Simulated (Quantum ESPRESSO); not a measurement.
## CeO2: deformation potentials from strained cells

Aim: how do the band edges of CeO2 move and split under small strains? The cell was relaxed beforehand at this level; its volume lies 3.5 % over that of the starting entry.

Main program and level: Quantum ESPRESSO 7.5; DFT PBE, scalar-relativistic, plane waves, SSSP efficiency pseudopotentials.

The experiments to compare with:

“Strengths of covalent bonds in LnO2 determined from O K-edge XANES spectra using a Hubbard model” (2023, pmc:10646950) quotes from earlier work for CeO2, fluorite (bulk CeO2, literature): band gap (O 2p to Ce 4f charge-transfer optical gap, earlier measurement) 3.23 ± 0.05 eV [Literature optical onset of the O 2p to Ce 4f charge-transfer band].

## 1. Starting point

It takes space group Fm-3m (No. 225, cubic). The conventional cell has a = 5.469 Å, b = 5.469 Å, c = 5.469 Å, α = 90.00°, β = 90.00°, γ = 90.00°. Nearest to Ce lie 8 O at 2.37 Å. Nearest to O lie 4 Ce at 2.37 Å. Farther neighbours and most contacts between anions are not listed.

Coordinates:

```cif
data_structure
_symmetry_space_group_name_H-M 'P 1'
_symmetry_Int_Tables_number 1
_cell_length_a 3.8671
_cell_length_b 3.8671
_cell_length_c 3.8671
_cell_angle_alpha 60.000
_cell_angle_beta 60.000
_cell_angle_gamma 60.000
_cell_volume 40.89
loop_
_atom_site_label
_atom_site_type_symbol
_atom_site_fract_x
_atom_site_fract_y
_atom_site_fract_z
_atom_site_occupancy
Ce1 Ce 0.00000 0.00000 0.00000 1
O2 O 0.25000 0.25000 0.25000 1
O3 O 0.75000 0.75000 0.75000 1
```

## 2. Ground state

The self-consistent density of the unstrained cell, on which its band runs build.

scf.in

```
&CONTROL
  calculation = 'scf'
  prefix      = 'x'
  outdir      = './tmp'
  pseudo_dir  = './pseudo'
  tprnfor     = .true.
  tstress     = .true.
/
&SYSTEM
  ibrav       = 0
  nat         = 3
  ntyp        = 2
  ecutwfc     = 60.0
  ecutrho     = 480.0
  occupations = 'fixed'
  nbnd        = 14
/
&ELECTRONS
  conv_thr         = 1.0d-12
  mixing_beta      = 0.7
  electron_maxstep = 100
/
ATOMIC_SPECIES
 Ce    140.1160  Ce.upf
 O      15.9990  O.upf
CELL_PARAMETERS angstrom
     0.000000000    2.734459439    2.734459439
     2.734459439    0.000000000    2.734459439
     2.734459439    2.734459439    0.000000000
ATOMIC_POSITIONS crystal
 Ce     0.000000000   0.000000000   0.000000000
 O      0.250000000   0.250000000   0.250000000
 O      0.750000000   0.750000000   0.750000000
K_POINTS automatic
 8 8 8 0 0 0
```

Launch:

```sh
$ OMP_NUM_THREADS=1 mpirun -n 4 pw.x -nk 4 -in scf.in > scf.out
```

Log:

```text
Program PWSCF v.7.5

     This program is part of the open-source Quantum ESPRESSO suite
     for quantum simulation of materials; please cite
         "P. Giannozzi et al., J. Phys.:Condens. Matter 21 395502 (2009);
         "P. Giannozzi et al., J. Phys.:Condens. Matter 29 465901 (2017);
         "P. Giannozzi et al., J. Chem. Phys. 152 154105 (2020);
     in publications or presentations arising from this work. More details at

     file Ce.upf: wavefunction(s)  6S 0P 5D 0D 4F 0F renormalized
[...]
Total force =     0.000000     Total SCF correction =     0.000000

     Computing stress (Cartesian axis) and pressure

          total   stress  (Ry/bohr**3)                   (kbar)     P=       -0.26
[...]
-0.00000000  -0.00000178  -0.00000000           -0.00       -0.26       -0.00
  -0.00000000  -0.00000000  -0.00000178           -0.00       -0.00       -0.26

     Writing all to output data dir ./tmp/x.save/ :
     XML data file, charge density, pseudopotentials, collected wavefunctions

   JOB DONE.
[key lines of the parts left out:]
!    total energy              =    -565.84056998 Ry
convergence has been achieved in  60 iterations
```

Run time: 62 s. Hardware: 4 MPI ranks of Intel Xeon Platinum 8488C (Sapphire Rapids), shared host; peak memory 0.19 GiB; 4.1 min of CPU time.

This step gave:

| Property | Result |
| --- | --- |
| free energy | -7698.6532 eV |
| energy per atom | -2566.2177 eV |
| volume per atom | 13.63 Å³ |
| pressure | -0.02600 GPa |
| gap on the ground-state mesh | 1.856 eV |

At this level the gap is 1.86 eV on the k-mesh of the self-consistent run, which can miss the band edges.

## 3. Curvature at the band edges

Central differences along 13 directions give the curvature at each extremum. Two step lengths are used, which the caption names.

bands.in

```
&CONTROL
  verbosity = 'high'
  calculation = 'bands'
  prefix      = 'x'
  outdir      = './tmp'
  pseudo_dir  = './pseudo'
/
&SYSTEM
  nbnd = 21
  ibrav       = 0
  nat         = 3
  ntyp        = 2
  ecutwfc     = 60.0
  ecutrho     = 480.0
  occupations = 'fixed'
/
&ELECTRONS
  diago_full_acc = .true.
  diago_thr_init = 1.0d-9
  conv_thr         = 1.0d-12
  mixing_beta      = 0.7
  electron_maxstep = 100
/
ATOMIC_SPECIES
 Ce    140.1160  Ce.upf
 O      15.9990  O.upf
CELL_PARAMETERS angstrom
     0.000000000    2.734459439    2.734459439
     2.734459439    0.000000000    2.734459439
     2.734459439    2.734459439    0.000000000
ATOMIC_POSITIONS crystal
 Ce     0.000000000   0.000000000   0.000000000
 O      0.250000000   0.250000000   0.250000000
 O      0.750000000   0.750000000   0.750000000
K_POINTS crystal
 159
   0.000000000  0.000000000 -0.500000000 1
   0.000000000  0.017408109 -0.482591891 1
   0.017408109  0.000000000 -0.482591891 1
   0.017408109  0.017408109 -0.500000000 1
   0.012309392  0.012309392 -0.475381216 1
  -0.012309392  0.012309392 -0.500000000 1
   0.012309392  0.024618784 -0.487690608 1
  -0.012309392  0.000000000 -0.487690608 1
      [... 151 more points cut here ...]
```

Launch:

```sh
$ OMP_NUM_THREADS=1 mpirun -n 4 pw.x -nk 4 -in bands.in > bands.out
```

Log:

```text
[banner, memory and clock lines left out]
Program PWSCF v.7.5

     file Ce.upf: wavefunction(s)  6S 0P 5D 0D 4F 0F renormalized
     file O.upf: wavefunction(s)  2P renormalized

     Atomic positions and unit cell read from directory:
     ./tmp/x.save/

     Message from routine setup:
     using ibrav=0 with symmetry is DISCOURAGED, use correct ibrav instead

     G-vector sticks info

     bravais-lattice index     =            0
     lattice parameter (alat)  =       7.3078  a.u.
     unit-cell volume          =     275.9568 (a.u.)^3
[...]
13.0924  13.0935  13.1653  17.1893  17.2017

          k =-0.3536-0.3289 0.3536 (  2150 PWs)   bands (ev):

[...]
13.0924  13.0935  13.1653  17.1893  17.2017

          k =-0.3536-0.3536 0.3782 (  2150 PWs)   bands (ev):

[...]
13.0924  13.0935  13.1653  17.1893  17.2017

     [... levels at further points cut ...]
          k = 0.0284-0.4073 0.3505 (  2168 PWs)   bands (ev):

   -21.8347  -7.3990  -6.8090  -4.4671  -2.9772  -2.5810   7.9364   8.1711
     8.4395   9.2299   9.2479  10.4541  12.4006  12.5309  12.6242  12.6803
    12.7620  12.8369  13.2092  16.6096  17.6516

     XML data file, pseudopotentials, collected wavefunctions
```

The job ended after 20 s (4 MPI ranks; peak memory 0.18 GiB; 78 s of CPU time).

This step gave:

* gap: 1.847 eV
* least direct gap at the extrema: 1.932 eV

Principal masses from central differences at 0.008 and 0.03 1/Å; none where several bands meet, where no mass tensor could be fitted or where the gap at the point is too small for a parabola; 0.04 and 0.08 1/Å away from Γ, extrapolated to zero step, since the plane-wave count jumps with k. Band extrema:

```tsv
band	point	k1	k2	k3	valleys in the zone	degeneracy	E - E_VBM (eV)	direct gap there (eV)	m1 (m_e)	m2 (m_e)	m3 (m_e)	DOS mass of one valley (m_e)	conductivity mass (m_e)	non-parabolicity (1/eV)
conduction	L	0	0	0.5	4	1	1.847	2.624	1.46	11.6	11.6	5.79	3.49	-
conduction	X	0	0.5	0.5	3	1	1.886	2.458	2.68	2.68	9.75	4.13	3.54	-
valence	Γ-K 0.71	0	0.2679	-0.2679	12	1	0	1.932	1.1	1.43	2.09	1.48	1.43	-
```

The refined gap is 1.847 eV, 9 meV under the value on the ground-state mesh, which misses an extremum. Spin–orbit coupling is left out, and with these heavy atoms it can move the edges and change the masses.

## 4. Ground state of the strained cell: uniform, +1 %

Uniform scaling of the cell gives the volume potentials and the stiffness against it.

The cell differs from the one that the last finished run ended in (a 3.867 → 3.906 Å, b 3.867 → 3.906 Å, c 3.867 → 3.906 Å).

Edit scf.in of step 2 so:

```diff
@@ -18,3 +18,3 @@
 &ELECTRONS
-  conv_thr         = 1.0d-12
+  conv_thr         = 1.0d-10
   mixing_beta      = 0.7
@@ -26,5 +26,5 @@
 CELL_PARAMETERS angstrom
-     0.000000000    2.734459439    2.734459439
-     2.734459439    0.000000000    2.734459439
-     2.734459439    2.734459439    0.000000000
+     0.000000000    2.761804033    2.761804033
+     2.761804033    0.000000000    2.761804033
+     2.761804033    2.761804033    0.000000000
 ATOMIC_POSITIONS crystal
@@ -34,2 +34,2 @@
 K_POINTS automatic
- 8 8 8 0 0 0
+ 6 6 6 0 0 0
```

Launch:

```sh
$ OMP_NUM_THREADS=1 mpirun -n 4 pw.x -nk 4 -in scf.in > scf.out
```

Log:

```text
[banner, memory and clock lines left out]
Program PWSCF v.7.5

     file Ce.upf: wavefunction(s)  6S 0P 5D 0D 4F 0F renormalized
     file O.upf: wavefunction(s)  2P renormalized
     Message from routine setup:
     using ibrav=0 with symmetry is DISCOURAGED, use correct ibrav instead

     G-vector sticks info

     bravais-lattice index     =            0
     lattice parameter (alat)  =       7.3809  a.u.
     unit-cell volume          =     284.3185 (a.u.)^3
[...]
atom    3 type  2   force =    -0.00000000   -0.00000000    0.00000000

     Total force =     0.000000     Total SCF correction =     0.000000

     Computing stress (Cartesian axis) and pressure

          total   stress  (Ry/bohr**3)                   (kbar)     P=      -48.83
[...]
-0.00000000  -0.00033191   0.00000000           -0.00      -48.83        0.00
   0.00000000   0.00000000  -0.00033191            0.00        0.00      -48.83

     XML data file, charge density, pseudopotentials, collected wavefunctions
[key lines of the parts left out:]
!    total energy              =    -565.83930344 Ry
convergence has been achieved in  59 iterations
```

Elapsed: 51 s, on 4 MPI ranks; peak memory 0.34 GiB; 3.4 min of CPU time.

The run ends at a pressure of -4.88 GPa.

## 5. Strained cell: uniform, +1 %

The levels at the band extrema in this cell.

bands.in

```
&CONTROL
  verbosity = 'high'
  calculation = 'bands'
  prefix      = 'x'
  outdir      = './tmp'
  pseudo_dir  = './pseudo'
/
&SYSTEM
  nbnd = 18
  ibrav       = 0
  nat         = 3
  ntyp        = 2
  ecutwfc     = 60.0
  ecutrho     = 480.0
  occupations = 'fixed'
/
&ELECTRONS
  diago_full_acc = .true.
  diago_thr_init = 1.0d-9
  conv_thr         = 1.0d-10
  mixing_beta      = 0.7
  electron_maxstep = 100
/
ATOMIC_SPECIES
 Ce    140.1160  Ce.upf
 O      15.9990  O.upf
CELL_PARAMETERS angstrom
     0.000000000    2.761804033    2.761804033
     2.761804033    0.000000000    2.761804033
     2.761804033    2.761804033    0.000000000
ATOMIC_POSITIONS crystal
 Ce     0.000000000   0.000000000   0.000000000
 O      0.250000000   0.250000000   0.250000000
 O      0.750000000   0.750000000   0.750000000
K_POINTS crystal
 13
   0.000000000  0.500000000  0.000000000 1
   0.500000000  0.000000000  0.000000000 1
   0.000000000  0.000000000  0.500000000 1
   0.500000000  0.500000000  0.500000000 1
   0.000000000  0.500000000  0.500000000 1
   0.500000000  0.000000000  0.500000000 1
   0.500000000  0.500000000  0.000000000 1
   0.000000000 -0.267929132  0.267929132 1
  -0.267929132  0.000000000  0.267929132 1
  -0.267929132  0.267929132  0.000000000 1
  -0.267929132  0.464141737 -0.267929132 1
  -0.267929132 -0.267929132  0.464141737 1
   0.464141737 -0.267929132 -0.267929132 1
```

Launch:

```sh
$ OMP_NUM_THREADS=1 mpirun -n 4 pw.x -nk 4 -in bands.in > bands.out
```

Log:

```text
[banner, memory and clock lines left out]
Program PWSCF v.7.5

     file Ce.upf: wavefunction(s)  6S 0P 5D 0D 4F 0F renormalized
     file O.upf: wavefunction(s)  2P renormalized

     Atomic positions and unit cell read from directory:
     ./tmp/x.save/

     Message from routine setup:
     using ibrav=0 with symmetry is DISCOURAGED, use correct ibrav instead

     G-vector sticks info

     bravais-lattice index     =            0
     lattice parameter (alat)  =       7.3809  a.u.
     unit-cell volume          =     284.3185 (a.u.)^3
[...]
-22.3947  -8.0968  -5.9828  -4.9465  -4.9465  -2.4677   7.3036   7.3036
[...]
12.5029  12.5029

          k = 0.3536 0.3536-0.3536 (  2252 PWs)   bands (ev):

[...]
12.5029  12.5029

          k = 0.3536 0.3536 0.3536 (  2252 PWs)   bands (ev):

[...]
12.5029  12.5029

     [... levels at further points cut ...]
          k =-0.7071 0.3282 0.3282 (  2247 PWs)   bands (ev):

   -22.3840  -7.6841  -7.1709  -4.9772  -3.4743  -3.2268   7.5365   7.8251
     8.1050   8.7693   8.8265  10.0059  11.8485  11.9701  12.0664  12.1410
    12.1452  12.2604

     XML data file, pseudopotentials, collected wavefunctions
```

Elapsed: 4.9 s, on 4 MPI ranks; peak memory 0.34 GiB; 19 s of CPU time.

From the highest filled level of the list; bands 1 to 12 are filled. Levels at the listed points:

```tsv
k1	k2	k3	band 10 (eV)	band 11 (eV)	band 12 (eV)	band 13 (eV)	band 14 (eV)	band 15 (eV)
0	0.5	0	-1.15	-0.7528	-0.7528	1.764	1.918	1.918
0.5	0	0	-1.15	-0.7528	-0.7528	1.764	1.918	1.918
0	0	0.5	-1.15	-0.7528	-0.7528	1.764	1.918	1.918
0.5	0.5	0.5	-1.15	-0.7528	-0.7528	1.764	1.918	1.918
0	0.5	0.5	-0.6782	-0.6782	-0.5219	1.802	1.876	1.876
0.5	0	0.5	-0.6782	-0.6782	-0.5219	1.802	1.876	1.876
0.5	0.5	0	-0.6782	-0.6782	-0.5219	1.802	1.876	1.876
0	-0.2679	0.2679	-1.237	-1.179	0	1.843	1.964	2.061
-0.2679	0	0.2679	-1.237	-1.179	0	1.843	1.964	2.061
-0.2679	0.2679	0	-1.237	-1.179	0	1.843	1.964	2.061
-0.2679	0.4641	-0.2679	-1.237	-1.179	0	1.843	1.964	2.061
-0.2679	-0.2679	0.4641	-1.237	-1.179	0	1.843	1.964	2.061
0.4641	-0.2679	-0.2679	-1.237	-1.179	0	1.843	1.964	2.061
```

## 6. Ground state of the strained cell: uniform, -1 %

The opposite sign, so that central differences cancel the even orders.

The cell differs from the one that the last finished run ended in (a 3.906 → 3.828 Å, b 3.906 → 3.828 Å, c 3.906 → 3.828 Å).

Edit scf.in of step 4 so:

```diff
@@ -26,5 +26,5 @@
 CELL_PARAMETERS angstrom
-     0.000000000    2.761804033    2.761804033
-     2.761804033    0.000000000    2.761804033
-     2.761804033    2.761804033    0.000000000
+     0.000000000    2.707114845    2.707114845
+     2.707114845    0.000000000    2.707114845
+     2.707114845    2.707114845    0.000000000
 ATOMIC_POSITIONS crystal
```

Launch:

```sh
$ OMP_NUM_THREADS=1 mpirun -n 4 pw.x -nk 4 -in scf.in > scf.out
```

Log:

```text
[banner, memory and clock lines left out]
Program PWSCF v.7.5

     file Ce.upf: wavefunction(s)  6S 0P 5D 0D 4F 0F renormalized
     file O.upf: wavefunction(s)  2P renormalized
     Message from routine setup:
     using ibrav=0 with symmetry is DISCOURAGED, use correct ibrav instead

     G-vector sticks info

     bravais-lattice index     =            0
     lattice parameter (alat)  =       7.2347  a.u.
     unit-cell volume          =     267.7606 (a.u.)^3
[...]
atom    3 type  2   force =     0.00000000    0.00000000    0.00000000

     Total force =     0.000000     Total SCF correction =     0.000000

     Computing stress (Cartesian axis) and pressure

          total   stress  (Ry/bohr**3)                   (kbar)     P=       55.85
[...]
0.00000000   0.00037968   0.00000000            0.00       55.85        0.00
   0.00000000   0.00000000   0.00037968            0.00        0.00       55.85

     XML data file, charge density, pseudopotentials, collected wavefunctions
[key lines of the parts left out:]
!    total energy              =    -565.83889247 Ry
convergence has been achieved in  55 iterations
```

It took 44 s on 4 MPI ranks; peak memory 0.34 GiB.

The run ends at a pressure of 5.58 GPa.

## 7. Strained cell: uniform, -1 %

Edit bands.in of step 5 so:

```diff
@@ -27,5 +27,5 @@
 CELL_PARAMETERS angstrom
-     0.000000000    2.761804033    2.761804033
-     2.761804033    0.000000000    2.761804033
-     2.761804033    2.761804033    0.000000000
+     0.000000000    2.707114845    2.707114845
+     2.707114845    0.000000000    2.707114845
+     2.707114845    2.707114845    0.000000000
 ATOMIC_POSITIONS crystal
```

Launch:

```sh
$ OMP_NUM_THREADS=1 mpirun -n 4 pw.x -nk 4 -in bands.in > bands.out
```

Log:

```text
[banner, memory and clock lines left out]
Program PWSCF v.7.5

     file Ce.upf: wavefunction(s)  6S 0P 5D 0D 4F 0F renormalized
     file O.upf: wavefunction(s)  2P renormalized

     Atomic positions and unit cell read from directory:
     ./tmp/x.save/

     Message from routine setup:
     using ibrav=0 with symmetry is DISCOURAGED, use correct ibrav instead

     G-vector sticks info

     bravais-lattice index     =            0
     lattice parameter (alat)  =       7.2347  a.u.
     unit-cell volume          =     267.7606 (a.u.)^3
[...]
-21.2832  -7.5113  -5.2503  -3.8785  -3.8785  -1.2081   7.9533   7.9533
[...]
13.7149  13.7149

          k = 0.3536 0.3536-0.3536 (  2120 PWs)   bands (ev):

[...]
13.7149  13.7149

          k = 0.3536 0.3536 0.3536 (  2120 PWs)   bands (ev):

[...]
13.7149  13.7149

     [... levels at further points cut ...]
          k =-0.7071 0.3282 0.3282 (  2109 PWs)   bands (ev):

   -21.2689  -7.0495  -6.5023  -3.9176  -2.3192  -2.0679   8.3393   8.5185
     8.9014   9.6226   9.6303  10.9527  12.9770  13.1214  13.2236  13.3091
    13.3172  13.4429

     XML data file, pseudopotentials, collected wavefunctions
```

Elapsed: 4.3 s, on 4 MPI ranks; peak memory 0.34 GiB; 16 s of CPU time.

From the highest filled level of the list; bands 1 to 12 are filled. Levels at the listed points:

```tsv
k1	k2	k3	band 10 (eV)	band 11 (eV)	band 12 (eV)	band 13 (eV)	band 14 (eV)	band 15 (eV)
0	0.5	0	-1.226	-0.8018	-0.8018	1.933	2.116	2.116
0.5	0	0	-1.226	-0.8018	-0.8018	1.933	2.116	2.116
0	0	0.5	-1.226	-0.8018	-0.8018	1.933	2.116	2.116
0.5	0.5	0.5	-1.226	-0.8018	-0.8018	1.933	2.116	2.116
0	0.5	0.5	-0.81	-0.81	-0.628	1.972	2.071	2.071
0.5	0	0.5	-0.81	-0.81	-0.628	1.972	2.071	2.071
0.5	0.5	0	-0.81	-0.81	-0.628	1.972	2.071	2.071
0	-0.2679	0.2679	-1.33	-1.323	0	2.024	2.169	2.271
-0.2679	0	0.2679	-1.33	-1.323	0	2.024	2.169	2.271
-0.2679	0.2679	0	-1.33	-1.323	0	2.024	2.169	2.271
-0.2679	0.4641	-0.2679	-1.33	-1.323	0	2.024	2.169	2.271
-0.2679	-0.2679	0.4641	-1.33	-1.323	0	2.024	2.169	2.271
0.4641	-0.2679	-0.2679	-1.33	-1.323	0	2.024	2.169	2.271
```

## 8. Ground state of the strained cell: along z, +1 %

A stretch along z lowers the symmetry: it can split degenerate edges and shift valleys on the z axis against those on x and y.

The cell differs from the one that the last finished run ended in (a 3.828 → 3.886 Å, b 3.828 → 3.886 Å, c 3.828 → 3.867 Å, γ 60.0 → 59.7°).

Edit scf.in of step 6 so:

```diff
@@ -26,5 +26,5 @@
 CELL_PARAMETERS angstrom
-     0.000000000    2.707114845    2.707114845
-     2.707114845    0.000000000    2.707114845
-     2.707114845    2.707114845    0.000000000
+     0.000000000    2.734459439    2.761804033
+     2.734459439    0.000000000    2.761804033
+     2.734459439    2.734459439    0.000000000
 ATOMIC_POSITIONS crystal
```

Launch:

```sh
$ OMP_NUM_THREADS=1 mpirun -n 4 pw.x -nk 4 -in scf.in > scf.out
```

Log:

```text
[banner, memory and clock lines left out]
Program PWSCF v.7.5

     file Ce.upf: wavefunction(s)  6S 0P 5D 0D 4F 0F renormalized
     file O.upf: wavefunction(s)  2P renormalized
     Message from routine setup:
     using ibrav=0 with symmetry is DISCOURAGED, use correct ibrav instead

     G-vector sticks info

     bravais-lattice index     =            0
     lattice parameter (alat)  =       7.3444  a.u.
     unit-cell volume          =     278.7163 (a.u.)^3
[...]
atom    3 type  2   force =     0.00000000    0.00000000    0.00000000

     Total force =     0.000000     Total SCF correction =     0.000000

     Computing stress (Cartesian axis) and pressure

          total   stress  (Ry/bohr**3)                   (kbar)     P=      -17.19
[...]
-0.00000000  -0.00006443  -0.00000000           -0.00       -9.48       -0.00
  -0.00000000  -0.00000000  -0.00022171           -0.00       -0.00      -32.61

     XML data file, charge density, pseudopotentials, collected wavefunctions
[key lines of the parts left out:]
!    total energy              =    -565.84031404 Ry
convergence has been achieved in  46 iterations
```

It took 48 s on 4 MPI ranks; peak memory 0.34 GiB; 3.2 min of CPU time.

The run ends at a pressure of -1.72 GPa.

[end of part 1 of 3]

[Launcher and loader lines and one remark on files are left out of these logs.]

[Logs are printed without paths, hosts, clocks, repeated set-up lines and the standing remarks that a program may print on its own settings, such as how far it seeks lower states.]

[Hosts, paths, dates, database ids (printed as entryN), source tags and the programs' standing remarks are cut or masked in the printed files.]
